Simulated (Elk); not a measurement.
**Bands of NaFeO2 in the lowest magnetic state tried**

Aim: the bands and densities of states of NaFeO2 in the lowest state of several starts.

Method: PBE with U = 4.50 eV on Fe d; all-electron APW+lo, Dirac cores, scalar-relativistic bands, in Elk 11.2.3 (patched build).

## Step 1: The starting structure

The structure is trigonal, space group R-3m (No. 166). The conventional cell has a = 3.018 Å, b = 3.018 Å, c = 16.011 Å, α = 90.00°, β = 90.00°, γ = 120.00°. Nearest to Na lie 6 O at 2.35 Å. Fe has 6 O at 2.06 Å nearest. Nearest to O lie 3 Fe at 2.06 Å and 3 Na at 2.35 Å. Farther neighbours and most contacts between anions are not listed.

The cell comes from a database of computed structures and need not be the stable phase.

## Step 2: The magnetic state

Bands and densities of states are read from a converged potential, so the magnetic state comes first.

This is the lowest of the starts that converged (antiferro q=(0,0,1/2) +-). Its cell is doubled, so bands are folded, the special points are those of the doubled cell and densities of states count per doubled cell.

Moments are seeded by fields in the spheres (the last three columns under atoms), set against the wanted direction and reduced each loop.

elk.in

```
tasks
  0

xctype
  20

rgkmax
  7.0

nempty
  8

swidth
  0.001837

reducebf
  0.6

epsengy
  1e-05

maxscl
  100

lmaxi
  3

lmaxo
  10

lmaxapw
  10

spinpol
  .true.

sppath
  './'

avec
  2.85160238103 1.64637340224 10.08557172727
  -2.85160238103 1.64637340224 10.08557172727
  0.00000000000 -6.58549360894 20.17114345454

atoms
  3
  'Na.in'
  2
  0.0000000000 0.0000000000 0.0000000000   0.000000 0.000000 0.000000
  0.0000000000 0.0000000000 0.5000000000   0.000000 0.000000 0.000000
  'Fe.in'
  2
  0.5000000000 0.5000000000 0.2500000000   0.000000 0.000000 -0.400000
  0.5000000000 0.5000000000 0.7500000000   0.000000 0.000000 0.400000
  'O.in'
  4
  0.7651388400 0.7651388400 0.3825694200   0.000000 0.000000 0.000000
  0.7651388400 0.7651388400 0.8825694200   0.000000 0.000000 0.000000
  0.2348611600 0.2348611600 0.1174305800   0.000000 0.000000 0.000000
  0.2348611600 0.2348611600 0.6174305800   0.000000 0.000000 0.000000

ngridk
  10 10 5

dft+u
  1 1
  2 2 0.165372 0.000000
```

On the command line:

```bash
> OMP_NUM_THREADS=16 elk
```

Numbers of over 12 decimals in the logs are rounded to 6 here.

Output:

```text
Warning(init1): few empty states an atom for a second variation :    8.000000000
 they are its basis, with spin, DFT+U, afieldc (12 by default), in Hartree-Fock and RDMFT; 30 and more for pressures

--- INFO.OUT ---
┌─────────────────────────┐
│ Elk code version 11.2.3 │
└─────────────────────────┘

All units are atomic (Hartree, Bohr, etc.)

┌─────────────────────────────────────────────────┐
│ Ground-state run starting from atomic densities │
└─────────────────────────────────────────────────┘

Lattice vectors :
   2.851602381       1.646373402       10.08557173
  -2.851602381       1.646373402       10.08557173
   0.000000000      -6.585493609       20.17114345

Species : 1 (Na)
 parameters loaded from : Na.in
 name : sodium
 nuclear charge    :   -11.00000000
 electronic charge :    11.00000000
 atomic mass :    41907.78703
 muffin-tin radius :    2.200000000
 number of radial points in muffin-tin :    793
 inner part over the whole radius :   0.9883648912E-02
 number on inner part of muffin-tin    :    551
 approximate nuclear radius :   0.5574345702E-04
 number of mesh points to nuclear radius :    238
 atomic positions (lattice), magnetic fields (Cartesian) :
  1 :   0.00000000  0.00000000  0.00000000    0.00000000  0.00000000  0.00000000
  2 :   0.00000000  0.00000000  0.50000000    0.00000000  0.00000000  0.00000000

Species : 2 (Fe)
 parameters loaded from : Fe.in
 name : iron
 nuclear charge    :   -26.00000000
 electronic charge :    26.00000000
 atomic mass :    101799.2075
 muffin-tin radius :    2.191894350
 number of radial points in muffin-tin :    993
 inner part over the whole radius :   0.9851478545E-02
 number on inner part of muffin-tin    :    698
 approximate nuclear radius :   0.7160107270E-04
 number of mesh points to nuclear radius :    333
 atomic positions (lattice), magnetic fields (Cartesian) :
  1 :   0.50000000  0.50000000  0.25000000    0.00000000  0.00000000 -0.40000000
  2 :   0.50000000  0.50000000 -0.25000000    0.00000000  0.00000000  0.40000000

Species : 3 (O)
 parameters loaded from : O.in
 name : oxygen
 nuclear charge    :   -8.000000000
 electronic charge :    8.000000000
 atomic mass :    29165.12205
 muffin-tin radius :    1.643920763
 number of radial points in muffin-tin :    593
 inner part over the whole radius :   0.9994182671E-02
 number on inner part of muffin-tin    :    407
 approximate nuclear radius :   0.5115538663E-04
 number of mesh points to nuclear radius :    174
 atomic positions (lattice), magnetic fields (Cartesian) :
  1 :  -0.23486116 -0.23486116  0.38256942    0.00000000  0.00000000  0.00000000
  2 :  -0.23486116 -0.23486116 -0.11743058    0.00000000  0.00000000  0.00000000
  3 :   0.23486116  0.23486116  0.11743058    0.00000000  0.00000000  0.00000000
  4 :   0.23486116  0.23486116 -0.38256942    0.00000000  0.00000000  0.00000000

Total number of atoms per unit cell :    8
Total muffin-tin volume :    251.8639976
 ratio of muffin-tin to unit cell volume :   0.4432686467

Spin treatment :
 spin-polarised
 global magnetic field (Cartesian) :    0.000000000       0.000000000       0.000000000
 collinear magnetisation in z-direction

Number of Bravais lattice symmetries :    4
Number of crystal symmetries         :    8
Crystal has inversion symmetry
Real symmetric eigensolver will be used

k-point grid :     10    10     5
k-point offset :    0.000000000       0.000000000       0.000000000
k-point set is reduced with full crystal symmetry group
Total number of k-points :      141

Muffin-tin radius times maximum |G+k| :    7.000000000
 using average radius
Maximum |G+k| for APW functions       :    3.645958722
Maximum (1/2)|G+k|²                   :    6.646507501
Maximum |G| for potential and density :    12.00000000
Constant for pseudocharge density :    7
 order of it for each species :   14  14  14
 order of it for pair densities of each species (exact exchange by exxq0 0: 18) :   13  13   5
Radial integration step length :    1

G-vector grid sizes :     42    42    84
Number of G-vectors :    16563

Maximum angular momentum used for
 APW functions            :   10
 outer part of muffin-tin :   10
 inner part of muffin-tin :    3

Number of empty states         :     64
Total number of valence states :    204
Total number of core states    :     32

Third-order local-orbitals added for an l without core states : T
Total number of local-orbitals :    100

Exchange-correlation functional :     20     0     0
 Perdew-Burke-Ernzerhof, Phys. Rev. Lett. 77, 3865 (1996)
 gradient requirement :    1
 generalised gradient approximation (GGA)

DFT+U calculation
 fully localised limit (FLL)
 see Phys. Rev. B 52, R5467 (1995)
 species : 2 (Fe), l = 2, U =   0.16537200, J =   0.00000000

Smearing type :    3
 Fermi-Dirac
Smearing width :   0.1837000000E-02
Effective electronic temperature (K) :    580.0787206

Mixing type :    3
 Broyden mixing, J. Phys. A: Math. Gen. 17, L317 (1984)

Kohn-Sham potential initialised from atomic data

┌──────────────────────────────┐
│ Self-consistent loop started │
└──────────────────────────────┘

┌─────────────────┐
│ Loop number : 1 │
└─────────────────┘

Energies :
 Fermi                       :     0.104186
 sum of occupied eigenvalues :     -1806.9786236310
 electron kinetic            :      3203.0822983487
 core electron kinetic       :      2758.6702889001
 Coulomb                     :     -6199.7707243253
 Coulomb potential           :     -4787.4094208927
 nuclear-nuclear             :     -523.79720640242
 electron-nuclear            :     -6582.3304748002
 Hartree                     :      906.35695687736
 Madelung                    :     -3806.0660138789
 xc potential                :     -222.20532217754
 xc effective B-field        :    -0.743938
 external B-field            :      0.000000
 exchange                    :     -170.99454001403
 correlation                 :     -4.227492
 DFT+U                       :     0.723208
 electron entropic           :    -0.25719169133246E-03
 total energy                :     -3171.1875072466
 (external B-field energy excluded from total)

Density of states at Fermi energy :    14.64576648
 (states/Hartree/unit cell)

Estimated indirect band gap :   0.1067998575E-01
 from k-point 127 to k-point 127
Estimated direct band gap   :   0.1067998575E-01
 at k-point 127

Charges :
 core                        :    32.00000000
 valence                     :    74.00000000
 interstitial                :    7.514687055
 muffin-tins (core leakage)
  species : 1 (Na)
   atom 1                    :    10.08737631     ( -0.9715865534E-07)
   atom 2                    :    10.08737631     ( -0.9715865534E-07)
  species : 2 (Fe)
   atom 1                    :    23.58707676     ( -0.2206023453E-06)
   atom 2                    :    23.58707676     ( -0.2206023453E-06)
  species : 3 (O)
   atom 1                    :    7.784101700     ( -0.2109630488E-06)
   atom 2                    :    7.784101700     ( -0.2109630488E-06)
   atom 3                    :    7.784101700     ( -0.2109630488E-06)
   atom 4                    :    7.784101700     ( -0.2109630488E-06)
 total in muffin-tins        :    98.48531295
 total calculated charge     :    106.0000024
 total charge                :    106.0000000
 error                       :   0.2400271725E-05

Moments :
 interstitial                :   0.1356468126E-15
 muffin-tins
  species : 1 (Na)
   atom 1                    :    0.000000000
   atom 2                    :    0.000000000
  species : 2 (Fe)
   atom 1                    :    4.226939256
   atom 2                    :   -4.226939256
  species : 3 (O)
   atom 1                    :   0.5115130570E-01
   atom 2                    :  -0.5115130570E-01
   atom 3                    :   0.5115130570E-01
   atom 4                    :  -0.5115130570E-01
 total in muffin-tins        :    0.000000000
 total moment                :   0.1356468126E-15

[... earlier loops left out ...]

┌──────────────────┐
│ Loop number : 25 │
└──────────────────┘

Energies :
 Fermi                       :     0.192653
 sum of occupied eigenvalues :     -1798.9484423733
 electron kinetic            :      3205.4645755750
 core electron kinetic       :      2758.2687646397
 Coulomb                     :     -6202.7028516806
 Coulomb potential           :     -4777.8240638642
 nuclear-nuclear             :     -523.79720640242
 electron-nuclear            :     -6597.5933345253
 Hartree                     :      918.68768924705
 Madelung                    :     -3813.7908197486
 xc potential                :     -225.83720139255
 xc effective B-field        :    -0.751753
 external B-field            :      0.000000
 exchange                    :     -170.77487926300
 correlation                 :     -4.256756
 DFT+U                       :     0.801967
 electron entropic           :    -0.27364293371422E-10
 total energy                :     -3171.4679447491
 (external B-field energy excluded from total)

Density of states at Fermi energy :   0.3767453477E-06
 (states/Hartree/unit cell)

Estimated indirect band gap :   0.7152042273E-01
 from k-point 127 to k-point 127
Estimated direct band gap   :   0.7152042273E-01
 at k-point 127

Charges :
 core                        :    32.00000000
 valence                     :    74.00000000
 interstitial                :    8.168774595
 muffin-tins (core leakage)
  species : 1 (Na)
   atom 1                    :    10.13745445     ( -0.9715865357E-07)
   atom 2                    :    10.13745445     ( -0.9715865357E-07)
  species : 2 (Fe)
   atom 1                    :    24.17480441     ( -0.2206029173E-06)
   atom 2                    :    24.17480441     ( -0.2206029173E-06)
  species : 3 (O)
   atom 1                    :    7.301676922     ( -0.2087052002E-06)
   atom 2                    :    7.301676922     ( -0.2087052002E-06)
   atom 3                    :    7.301676922     ( -0.2087052002E-06)
   atom 4                    :    7.301676922     ( -0.2087052002E-06)
 total in muffin-tins        :    97.83122541
 total calculated charge     :    106.0000016
 total charge                :    106.0000000
 error                       :   0.1620933347E-05

Moments :
 interstitial                :  -0.7917947750E-16
 muffin-tins
  species : 1 (Na)
   atom 1                    :    0.000000000
   atom 2                    :    0.000000000
  species : 2 (Fe)
   atom 1                    :    4.211824010
   atom 2                    :   -4.211824010
  species : 3 (O)
   atom 1                    :   0.9158035008E-01
   atom 2                    :  -0.9158035008E-01
   atom 3                    :   0.9158035008E-01
   atom 4                    :  -0.9158035008E-01
 total in muffin-tins        :    0.000000000
 total moment                :  -0.7917947750E-16

┌──────────────────────────────┐
│ Self-consistent loop stopped │
└──────────────────────────────┘

Wrote STATE.OUT
```

Run time: 37 min. Hardware: 16 threads of Arm Neoverse V1, shared host; peak memory 2.5 GiB.

Spin moment in the muffin-tin sphere by atom:

```csv
atom,spin moment in the muffin-tin sphere (μB)
Na1,0.00
Na2,0.00
Fe3,4.21
Fe4,-4.21
O5,0.09
O6,-0.09
O7,0.09
O8,-0.09
```

This step gave:

* density of states at the Fermi level: 1.38e-8 states/eV/cell
* moment between the spheres: 0 μB
* magnetization: 0 μB
* final state: antiferromagnetic

## Step 3: Bands and density of states

The potential is kept. Point names follow a standard table for this cell's lattice and can differ from other conventions. The density of states is interpolated from the levels on the mesh (so its value at the Fermi level can differ from the smeared one of the ground-state run), and the bands are solved anew along a path of special points.

Edit elk.in of step 2 so:

```diff
@@ -1,3 +1,7 @@
 tasks
-  0
+  10
+  20
+  15
+  33
+  73
 
@@ -52,4 +56,4 @@
   2
-  0.5000000000 0.5000000000 0.2500000000   0.000000 0.000000 -0.400000
-  0.5000000000 0.5000000000 0.7500000000   0.000000 0.000000 0.400000
+  0.5000000000 0.5000000000 0.2500000000   0.000000 0.000000 -0.000400
+  0.5000000000 0.5000000000 0.7500000000   0.000000 0.000000 0.000400
   'O.in'
@@ -67 +71,22 @@
   2 2 0.165372 0.000000
+
+wplot
+  300 60 1
+  -0.35000 0.25000
+
+plot1d
+  7 84
+  0.00000000 0.00000000 0.00000000
+  -0.26998559 0.26998559 0.00000000
+  -0.73001441 -0.26998559 -1.00000000
+  -0.50000000 -0.50000000 -1.00000000
+  0.00000000 0.00000000 0.00000000
+  -0.50000000 -0.50000000 -0.50000000
+  -0.73667628 -0.26332372 -0.50000000
+
+plot3d
+  0 0 0
+  1 0 0
+  0 1 0
+  0 0 1
+  29 29 57
```

On the command line:

```bash
> OMP_NUM_THREADS=16 elk
```

Output:

```text
┌─────────────────────────────────┐
│ Elk code version 11.2.3 started │
└─────────────────────────────────┘

Info(readinput): the functional depends on the density's gradient
 muffin-tin radial points multiplied by    2.00000
 (not where nrmtscf is given)

┌───────────────────┐
│ Current task : 10 │
└───────────────────┘
Info(checkmt): changed muffin-tin radius of species 2 (Fe) from   2.4000 to   2.1919
Info(checkmt): changed muffin-tin radius of species 3 (O) from   1.8000 to   1.6439

Info(writedos):
 Total density of states written to TDOS.OUT

 Partial density of states written to PDOS_Sss_Aaaaa.OUT
 for all species and atoms

 Spin-quantisation axis :    0.000000000       0.000000000       1.000000000

 Eigenvalues of a random matrix symmetrised with the site
 symmetries in the Yₗₘ basis written to ELMIREP.OUT for all
 species and atoms. Degenerate eigenvalues correspond to
 irreducible representations of each site symmetry group

 Interstitial density of states written to IDOS.OUT

 Fermi energy is at zero in plots

 DOS units are states/Hartree/unit cell

┌───────────────────┐
│ Current task : 20 │
└───────────────────┘

Info(bandstr):
 Band structure plot written to BAND.OUT

 Fermi energy is at zero in plot

 Vertex location lines written to BANDLINES.OUT

┌───────────────────┐
│ Current task : 15 │
└───────────────────┘

Warning(init1): few empty states an atom for a second variation :    8.000000000
 they are its basis, with spin, DFT+U, afieldc (12 by default), in Hartree-Fock and RDMFT; 30 and more for pressures

Info(writelsj):
 muffin-tin L, S and J expectation values written to LSJ.OUT

┌───────────────────┐
│ Current task : 33 │
└───────────────────┘

Info(rhoplot): 3D density plot written to RHO3D.OUT

┌───────────────────┐
│ Current task : 73 │
└───────────────────┘

Info(vecplot):
 3D magnetisation density written to MAG3D.OUT

┌──────────────────┐
│ Elk code stopped │
└──────────────────┘
```

Wall time 3.9 min (16 threads); peak memory 5 GiB; 31 min of CPU time.

The electronic bands at the labelled points (eV, zero at the Fermi level; # counts the bands kept):

```csv
point,up #16,up #17,up #18,up #19,down #16,down #17,down #18,down #19
Γ,-1.26,-1.23,1.07,1.68,-1.26,-1.23,1.07,1.68
halfway,-1.54,-1.38,1.49,1.66,-1.54,-1.38,1.49,1.66
C,-1.57,-1.43,1.31,1.64,-1.57,-1.43,1.31,1.64
halfway,-1.61,-1.38,1.30,1.65,-1.61,-1.38,1.30,1.65
C2,-1.57,-1.43,1.31,1.64,-1.57,-1.43,1.31,1.64
halfway,-1.59,-1.23,1.53,1.61,-1.59,-1.23,1.53,1.61
Y2,-1.19,-1.08,1.01,1.66,-1.19,-1.08,1.01,1.66
halfway,-1.21,-1.17,1.04,1.67,-1.21,-1.17,1.04,1.67
Γ,-1.26,-1.23,1.07,1.68,-1.26,-1.23,1.07,1.68
0.54 of the way,-1.61,-1.05,1.02,1.65,-1.61,-1.05,1.02,1.65
M2,-1.87,-0.94,0.98,1.63,-1.87,-0.94,0.98,1.63
halfway,-1.77,-1.40,1.48,1.57,-1.77,-1.40,1.48,1.57
D,-1.72,-1.18,1.36,1.45,-1.72,-1.18,1.36,1.45
```

The density of states has structure finer than the step of the table below, so its rows give means over 1 eV, whole bins alone (the curve runs from -9.52 to 6.75 eV). Peaks (eV: height): up = down -7.8: 7.19, -7.5: 7.92, 1.6: 6.67, 2.5: 5.40; Na1 p up = Na1 p down -4.8: 0.0168, -3.7: 0.0145, -1.7: 0.0167, -1.3: 0.0138; Fe3 d up -7.8: 5.40, -7.5: 6.33, -1.2: 0.798; Fe3 d down 1.6: 5.59, 2.5: 3.86; O5 p up -3.6: 0.540, -3.0: 0.786, -1.7: 0.785, -1.2: 0.774.

The density of states by energy, zero at the Fermi level; means over each step; values in states/eV/cell:

```csv
energy (eV),up = down,Na1 p up = Na1 p down,Fe3 d up,Fe3 d down,O5 p up,O5 p down
-9,0,0,0,0,0,0
-8,2.97,0.00241,2.25,0.00894,0.112,0.0493
-7,2.03,0.00136,1.66,0.00764,0.0386,0.0361
-6,0.224,5.8e-4,0.0310,0.00767,0.0291,0.0178
-5,2.90,0.0106,0.239,0.111,0.305,0.384
-4,2.41,0.00826,0.139,0.275,0.271,0.370
-3,3.34,0.0106,0.117,0.181,0.560,0.487
-2,2.01,0.00740,0.169,0.0393,0.352,0.309
-1,1.12,0.00352,0.202,0.0183,0.209,0.138
0,0,0,0,0,0,0
1,1.04,2.0e-4,0.00373,0.855,0.0146,0.0184
2,3.36,0.00364,0.00583,2.68,0.0569,0.126
3,0.609,8.7e-4,3.6e-4,0.432,0.0262,0.0371
4,0.0856,5.0e-4,1.1e-4,0.00129,0.00221,0.00233
5,0.226,0.00266,5.2e-4,0.00364,0.00895,0.00979
6,0.410,0.00796,0.00134,0.00672,0.0193,0.0192
```

## Step 4: Results

```
state          : antiferromagnetic
largest moment : 4.21 μB
```

Right at the Fermi level (the table gives means over its steps) the density of states is 0 states/eV a cell for spin up and 0 for spin down: a gap in both channels. Within the window shown, the centres of the Fe3 d states of the two spins lie 7.8 eV apart, a rough measure of the splitting of the spins, to which the U adds. The state is the lowest of the starts that converged. These are Kohn–Sham levels without spin–orbit coupling.

[Logs and program files are shortened in this print: banners, set-up blocks, solver, clock and traceback lines can be left out without a mark of their own.]

[Logs are printed without paths, hosts, clocks, repeated set-up lines and the standing remarks that a program may print on its own settings, such as how far it seeks lower states.]

[Hosts, paths, dates, database ids (printed as entryN), source tags and the programs' standing remarks are cut or masked in the printed files.]

[Where a cell is said to come from a database of computed structures, the database is the Materials Project.]
